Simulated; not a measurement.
# BaTiO3 (Pm-3m): phonon inputs changed

Which inputs matter for the phonons of BaTiO3 (Pm-3m), and which break the run?

Calculated with an electronic-structure code; DFT PBEsol, scalar-relativistic, plane waves, PAW.

## (1) The structure

The structure is cubic, space group Pm-3m (No. 221). The conventional cell has a = 3.970 Å, b = 3.970 Å, c = 3.970 Å, α = 90.00°, β = 90.00°, γ = 90.00°. Nearest to Ba lie 12 O at 2.81 Å. Ti has 6 O at 1.98 Å nearest. Nearest to O lie 2 Ti at 1.98 Å and 4 Ba at 2.81 Å. Farther neighbours and most contacts between anions are not listed.

## (2) Linear response at the zone centre

The cell comes from relaxations at this level that are not shown. The zone centre is the only wavevector solved here; it holds the modes that light can see, as far as symmetry allows. The response to a homogeneous field gives the Born charges and the dielectric tensor, and its change with displacement the Raman tensors.

input.yaml

```yaml
crystal:
  lattice:
    - [3.9698861529, 0.0, 0.0]
    - [0.0, 3.9698861529, 0.0]
    - [0.0, 0.0, 3.9698861529]
  atoms:
    - { symbol: Ba, position: [0.5, 0.5, 0.5] }
    - { symbol: Ti, position: [0.0, 0.0, 0.0] }
    - { symbol: O, position: [0.5, 0.0, 0.0] }
    - { symbol: O, position: [0.0, 0.5, 0.0] }
    - { symbol: O, position: [0.0, 0.0, 0.5] }
kpoints:
  mp_grid: { grid: [8, 8, 8] }
hamiltonian:
  xc: pbesol
scf:
  occupations: { method: fixed }
output:
  eigenvalues: true
phonons:
  method: dfpt
  dielectric: true
  rigid_motions: translations
  raman: true
```

Run with:

```bash
> dft run input.yaml --threads 4 --pin off --max-ram 7168MiB --backend cpu --events-out ev --progress --plain --runs-dir out
```

Numbers of over 12 decimals in the logs are rounded to 6 here.

Log:

```text
Engine: dft, aarch64-unknown-linux-gnu
Pseudopotentials: kind: paw
Pseudopotential: Ba, paw, valence charge 10, recommended cutoff 420 eV (normal), Ba.paw
Pseudopotential: Ti, paw, valence charge 12, recommended cutoff 420 eV (normal), Ti.paw
Pseudopotential: O, paw, valence charge 6, recommended cutoff 420 eV (normal), O.paw
Functional definition: PBEsol
  exchange = pbesol_x
  correlation = pbesol_c
Crystal: 5 atoms, lattice volume = 62.565 Å³
Basis set: ecut = 420 eV, 1237 PW (Γ), exchange–correlation on 54×54×54 points (8 copies of the dense FFT grid, shifted against one another)
Bands: 25, of which v1, the nominal top of the filled ones, is band 20 counted from 1 (19 counted from 0)
Symmetry: 48 space group operations
k-points: 170 of 512 (irreducible under 2 space group operations, time reversal used)
Non-local potential: Ba, projectors of the file, l = 0: 3, l = 1: 2, l = 2: 2, l = 3: 2
Non-local potential: Ti, projectors of the file, l = 0: 3, l = 1: 2, l = 2: 3, l = 3: 1
Non-local potential: O, projectors of the file, l = 0: 2, l = 1: 2, l = 2: 1
PAW form: soft (Blöchl's): semilocal exchange-correlation on the pseudo side does not see the compensation charge
PAW frozen core: Ba, regenerated for the run's functional, and the local potential with it (the file was generated under x = pbe(κ = 0.804, μ = 0.219515), c = pbe(β = 0.066725))
PAW frozen core: Ti, regenerated for the run's functional, and the local potential with it (the file was generated under x = pbe(κ = 0.804, μ = 0.219515), c = pbe(β = 0.066725))
PAW frozen core: O, regenerated for the run's functional, and the local potential with it (the file was generated under x = pbe(κ = 0.804, μ = 0.219515), c = pbe(β = 0.066725))
PAW one-centre angular grid: Ba, 194 points (default); XC on 64 Gauss nodes
PAW one-centre angular grid: Ti, 590 points (default); XC on 64 Gauss nodes
PAW one-centre angular grid: O, 110 points (default); XC on 64 Gauss nodes
Initial density: superposition of atomic densities (neutral atoms: chi_scale 0, normalization atom), corrected by the library's trained network
Initial wavefunctions: pseudopotential atomic-orbital guess
Functional: x = pbesol(κ = 0.804, μ = 0.123457), c = pbesol(β = 0.046)
SCF iter   1: F=—  HF=-10027.496022 eV  |F-HF|=—  |Δ(HF+E_count)|=         —  Δρ=1.69e-2  dr2=1.54e-1  ethr=1.77e-3  ⟨swp⟩=4.4  Hψ=17932  notcnv=0  defer=358
preconditioner: auto → Resta (q_TF=auto, 2.532 Å⁻¹)  ε∞=5.9  [insulator: Δε(μ)=1.625 eV  Ē_g=11.949 eV  n_scr=18 (ndim 8)  ℏωp=26.6 eV  f_vac=0.000  ε∞_Penn≈5.9]
SCF iter   2: F=—  HF=-10027.469962 eV  |F-HF|=—  |Δ(HF+E_count)|=   2.61e-2  Δρ=8.14e-3  dr2=4.05e-2  ethr=3.84e-4  ⟨swp⟩=2.0  Hψ=7709  notcnv=0  defer=389
SCF iter   3: F=—  HF=-10027.462768 eV  |F-HF|=—  |Δ(HF+E_count)|=   7.19e-3  Δρ=1.93e-3  dr2=2.02e-3  ethr=1.01e-4  ⟨swp⟩=2.7  Hψ=6219  notcnv=0  defer=436
SCF iter   4: F=—  HF=-10027.462483 eV  |F-HF|=—  |Δ(HF+E_count)|=   2.85e-4  Δρ=6.33e-4  dr2=1.69e-4  ethr=5.05e-6  ⟨swp⟩=2.1  Hψ=7817  notcnv=0  defer=486
SCF iter   5: F=—  HF=-10027.462517 eV  |F-HF|=—  |Δ(HF+E_count)|=   3.42e-5  Δρ=1.35e-4  dr2=1.26e-5  ethr=4.22e-7  ⟨swp⟩=2.5  Hψ=6853  notcnv=0  defer=491
SCF iter   6: F=—  HF=-10027.462518 eV  |F-HF|=—  |Δ(HF+E_count)|=   8.96e-7  Δρ=4.57e-5  dr2=1.33e-6  ethr=3.16e-8  ⟨swp⟩=2.0  Hψ=6941  notcnv=0  defer=171
SCF iter   7: F=—  HF=-10027.462518 eV  |F-HF|=—  |Δ(HF+E_count)|=   2.05e-7  Δρ=7.47e-6  dr2=3.08e-8  ethr=3.34e-9  ⟨swp⟩=2.1  Hψ=6557  notcnv=0  defer=170
SCF iter   8: F=—  HF=-10027.462518 eV  |F-HF|=—  |Δ(HF+E_count)|=   7.47e-9  Δρ=8.90e-7  dr2=4.95e-10  ethr=7.71e-11  ⟨swp⟩=2.0  Hψ=7057  notcnv=0  defer=170
SCF iter   9: F=-10027.462518 eV  HF=-10027.462518 eV  |F-HF|=3.64e-12  |Δ(HF+E_count)|=  1.71e-10  Δρ=1.43e-7  dr2=1.26e-11  ethr=1.00e-12  ⟨swp⟩=12.5  Hψ=30235  notcnv=0
SCF 1 converged in 9 iterations: F = -10027.462518 eV  dr2 = 1.26e-11
  greatest PAW one-centre occupation: 0.999 electrons in one spin orbital (limit 2), on the Ti atom at site 1 (counted from 0), in its partial waves of l = 0
DFPT response loops at Γ: preconditioner auto → none (the input reference at scf.mixing.eps_inf says where Resta's filter doesn't serve); β = 0.50; Broyden in place of MSR1
── the response to a field inside a basis, on 8×8×8 k-points: an SCF that follows is theirs, and a resumed run solves both again ──
Bands: 21, of which v1, the nominal top of the filled ones, is band 20 counted from 1 (19 counted from 0)
k-points: 20
Initial density: handed on by an earlier stage of this run
Initial wavefunctions: pseudopotential atomic-orbital guess (no wavefunctions were taken with the density)
Eigensolver: Dense (20 Hₖ)
SCF iter   1: F=—  HF=-10027.458643 eV  |F-HF|=—  |Δ(HF+E_count)|=         —  Δρ=4.90e-4  dr2=2.95e-5  ethr=1.00e-1
preconditioner: auto → Resta (q_TF=auto, 2.532 Å⁻¹)  ε∞=7.3  [insulator: Δε(μ)=1.974 eV  Ē_g=10.600 eV  n_scr=18 (ndim 8)  ℏωp=26.6 eV  f_vac=0.000  ε∞_Penn≈7.3]
SCF iter   2: F=—  HF=-10027.458641 eV  |F-HF|=—  |Δ(HF+E_count)|=   1.89e-6  Δρ=2.22e-4  dr2=1.36e-5  ethr=7.36e-8
SCF iter   3: F=—  HF=-10027.458641 eV  |F-HF|=—  |Δ(HF+E_count)|=   1.36e-7  Δρ=1.22e-4  dr2=2.79e-6  ethr=3.39e-8
SCF iter   4: F=—  HF=-10027.458641 eV  |F-HF|=—  |Δ(HF+E_count)|=   4.71e-8  Δρ=2.10e-5  dr2=1.55e-7  ethr=6.97e-9
SCF iter   5: F=—  HF=-10027.458641 eV  |F-HF|=—  |Δ(HF+E_count)|=   1.52e-8  Δρ=3.46e-6  dr2=1.22e-8  ethr=3.88e-10
SCF iter   6: F=—  HF=-10027.458641 eV  |F-HF|=—  |Δ(HF+E_count)|=   2.28e-9  Δρ=8.82e-7  dr2=5.17e-10  ethr=3.04e-11
SCF iter   7: F=-10027.458641 eV  HF=-10027.458641 eV  |F-HF|=1.09e-11  |Δ(HF+E_count)|=  1.82e-11  Δρ=1.73e-7  dr2=2.27e-11  ethr=1.29e-12
SCF 1 converged in 7 iterations: F = -10027.458641 eV  dr2 = 2.27e-11
DFPT response loops at Γ: mixed as the last ones told, above
DFPT response loops at Γ: mixed as the last ones told, above
SCF converged after 9 iterations
Free energy (F): -10027.462518 eV
Harris-Foulkes:  -10027.462518 eV  (|F-HF|=3.64e-12)
Internal energy: -10027.462518 eV  (E = F + TS)
E sigma→0 (E₀):  -10027.462518 eV
Fermi energy:    10.508798 eV
--- Per-component energies (eV) ---
  E_band       = -129.625273
  E_kinetic    = 969.250689
  E_local      = -2060.413132  (includes V_loc(G=0)·N_el)
  E_nonlocal   = 206.952582
  E_hartree    = 804.008039
  E_xc         = -486.768823
  E_vxc        = -543.795360  (∫ρ·V_xc dr)
  E_paw        = -6616.850928  (= ΣΔE_a)
  E_vpaw       = -309.643519  (= ΣTr[D̂ρ^β])
  E_aug_tail   = 0.007472  (compensation charges beyond the density's cutoff)
  E_ewald      = -2844.045097
  E_core_change = 0.396681  (= ΣΔE_core)
  E_smearing   = -0.000000  (= −TS)
  E_closure    = 0.000000  (closes the sum)
  Σ components = -10027.462518   (vs F -10027.462518, Δ=0.00e0)
--- Band table (eV; the first three rows and the last of 170) ---
  k-point 0: bands = [... 16 lower, 9.3388, 10.4315, 10.4315, 10.4315, 12.3251, 12.3251, 12.3251, 14.6886, ... 1 higher]
  k-point 1: bands = [... 16 lower, 9.1999, 10.0238, 10.3104, 10.3104, 12.3452, 12.6612, 12.6612, 14.6903, ... 1 higher]
  k-point 2: bands = [... 16 lower, 8.8989, 9.2940, 10.0853, 10.0853, 12.3947, 13.3406, 13.3406, 14.6931, ... 1 higher]
  k-point 169: bands = [... 16 lower, 8.1774, 10.5088, 10.5088, 10.5088, 14.8902, 14.8902, 14.8902, 17.3726, ... 1 higher]
--- Phonons (Γ-DFPT): 4 representative perturbations + reference, on 170 of 512 k-points (Σ response iterations 13) ---
  k mesh reduced under 2 symmetry operations, with k and −k counted as one. Each operation leaves every solved perturbation unchanged. A smaller set is not considered because the run solves the response to a homogeneous field
  ASR residual: 1.359e-4 → 0.000e0 eV/Å²; symmetrization residual: 2.064e-6 eV/Å²
  ASR residual per site (eV/Å²): 1.64e-5 2.14e-5 1.36e-4 1.36e-4 1.36e-4
  Γ frequencies (cm⁻¹): -187.88 -187.88 -187.88 0.00 0.00 0.00 172.61 172.61 172.61 280.80 280.80 280.80 467.19 467.19 467.19
  ε∞ (high-frequency dielectric tensor):
        6.727121     0.000000     0.000000
        0.000000     6.727121     0.000000
        0.000000     0.000000     6.727121
  softest optical mode at Γ: -187.88 cm⁻¹; the repairs (sum rule, projections) moved no ω² at Γ by more than (1.68 cm⁻¹)²
  Born effective charges Z* (e; rows j = field, columns β = displacement):
    site 0:
         2.77822    0.00000   -0.00000
         0.00000    2.77822    0.00000
        -0.00000    0.00000    2.77822
    site 1:
         7.34149    0.00000   -0.00000
         0.00000    7.34149    0.00000
        -0.00000    0.00000    7.34149
    site 2:
        -5.80473   -0.00000   -0.00000
         0.00000   -2.15749    0.00000
        -0.00000    0.00000   -2.15749
    site 3:
        -2.15749    0.00000    0.00000
         0.00000   -5.80473    0.00000
         0.00000    0.00000   -2.15749
    site 4:
        -2.15749   -0.00000    0.00000
        -0.00000   -2.15749    0.00000
         0.00000    0.00000   -5.80473
  Z* charge neutrality: 2.248e-4 e pre-enforcement
  solved inside a basis spanned on kpoints, on 8×8×8 k-points transformed towards the longest dipole: ε∞ is read to err by 1.9e-2, Z* by 2.4e-2 e (field_mesh: kpoints solves on kpoints); Z* is corrected for what the basis lacks
  Raman tensors (in the event stream and the table raman_tensors.tsv): an entry may err by 1.8e-3 Å², one of the second-order susceptibility by 7.6e-19 pm/V (basis, points and sum rule); their sum over the sites missed zero by 1.221e-20 Å² ahead of its enforcement
  optical modes at Γ without the LO–TO term, one row a degenerate level:
      ω (cm⁻¹)  modes    IR ((D/Å)²/amu)  static Raman (Å⁴/amu)  depolarisation
       -187.88      3           253.1055                 0.0000               —
        172.61      3             6.6931                 0.0000               —
        280.80      3             0.0000                 0.0000               —
        467.19      3             8.0623                 0.0000               —
  optical modes at Γ + LO–TO along q̂ = [1.0000, 0.0000, 0.0000]:
      ω (cm⁻¹)  modes    IR ((D/Å)²/amu)  static Raman (Å⁴/amu)  depolarisation
       -187.88      2           168.7370                 0.0000               —
        166.77      1             0.0661                 0.0000               —
        172.61      2             4.4621                 0.0000               —
        280.80      3             0.0000                 0.0000               —
        449.99      1             3.1482                 0.0000               —
        467.19      2             5.3749                 0.0000               —
        659.48      1            86.0727                 0.0000               —
  optical modes at Γ + LO–TO along q̂ = [0.0000, 1.0000, 0.0000]:
      ω (cm⁻¹)  modes    IR ((D/Å)²/amu)  static Raman (Å⁴/amu)  depolarisation
       -187.88      2           168.7370                 0.0000               —
        166.77      1             0.0661                 0.0000               —
        172.61      2             4.4621                 0.0000               —
        280.80      3             0.0000                 0.0000               —
        449.99      1             3.1482                 0.0000               —
        467.19      2             5.3749                 0.0000               —
        659.48      1            86.0727                 0.0000               —
  optical modes at Γ + LO–TO along q̂ = [0.0000, 0.0000, 1.0000]:
      ω (cm⁻¹)  modes    IR ((D/Å)²/amu)  static Raman (Å⁴/amu)  depolarisation
       -187.88      2           168.7370                 0.0000               —
        166.77      1             0.0661                 0.0000               —
        172.61      2             4.4621                 0.0000               —
        280.80      3             0.0000                 0.0000               —
        449.99      1             3.1482                 0.0000               —
        467.19      2             5.3749                 0.0000               —
        659.48      1            86.0727                 0.0000               —
```

It took 4.2 min on 4 threads of Arm Neoverse N1, shared host; peak memory 1.4 GiB; 14 min of CPU time.

Numbers from this step:

```
gap on the k-mesh                                       : 1.816 eV
volume per atom                                         : 12.51 Å³
sum-rule residual before enforcement                    : 1.36e-4 eV/Å²
miss of the charge sum rule                             : 2.25e-4 e
estimated error of the dielectric tensor                : 0.01883
estimated error of the Born charges                     : 0.02384 e
point group                                             : m-3m
highest optical mode at the zone centre (no LO-TO term) : 467.2 cm⁻¹
lowest optical zone-centre mode                         : -187.9 cm⁻¹
mean high-frequency dielectric constant                 : 6.727
largest Born charge (third of the trace)                : 7.341 e
top of the zone-centre spectrum with the field          : 659.5 cm⁻¹
```

Without the LO-TO term. Patterns of degenerate modes are one choice out of their space. The modes at Γ (shares of kinetic energy by element, %) (negative means imaginary):

| mode | frequency (cm⁻¹) | symmetry | Ba % | Ti % | O % |
| --- | --- | --- | --- | --- | --- |
| 1 | -187.9 | T1u | 0 | 46 | 54 |
| 2 | -187.9 | T1u | 0 | 46 | 54 |
| 3 | -187.9 | T1u | 0 | 46 | 54 |
| 4 | 0.0 | acoustic | 59 | 21 | 21 |
| 5 | 0.0 | acoustic | 59 | 21 | 21 |
| 6 | 0.0 | acoustic | 59 | 21 | 21 |
| 7 | 172.6 | T1u | 41 | 31 | 28 |
| 8 | 172.6 | T1u | 41 | 31 | 28 |
| 9 | 172.6 | T1u | 41 | 31 | 28 |
| 10 | 280.8 | T2u | 0 | 0 | 100 |
| 11 | 280.8 | T2u | 0 | 0 | 100 |
| 12 | 280.8 | T2u | 0 | 0 | 100 |
| 13 | 467.2 | T1u | 0 | 3 | 97 |
| 14 | 467.2 | T1u | 0 | 3 | 97 |
| 15 | 467.2 | T1u | 0 | 3 | 97 |

Displacements in mode 1 (-187.9 cm⁻¹), the largest set to 1:
```
Ba1  0.00  0.01  0.01
Ti2 -0.01  0.39  0.67
O3   0.02 -0.32 -0.54
O4   0.01 -0.59 -0.54
O5   0.01 -0.32 -1.00
```

Displacements in mode 15 (467.2 cm⁻¹), the largest set to 1:
```
Ba1  0.00 -0.01  0.00
Ti2  0.00  0.14 -0.08
O3   0.00 -0.67  0.37
O4   0.00  1.00  0.37
O5   0.00 -0.67 -0.55
```

Before it was imposed, the acoustic sum rule was missed by 1.4e-4 eV/Å² and the charge sum rule by 2.2e-4 e. Small misses are needed for a sound result but don't prove that mesh and cutoff are converged. The lowest optical mode is imaginary, 187.9i cm⁻¹, so the energy falls along it.

(Part 1 of 3 ends here.)

[Logs are printed without paths, hosts, clocks, repeated set-up lines and the standing remarks that a program may print on its own settings, such as how far it seeks lower states.]

[Hosts, paths, dates, database ids (printed as entryN), source tags and the programs' standing remarks are cut or masked in the printed files.]
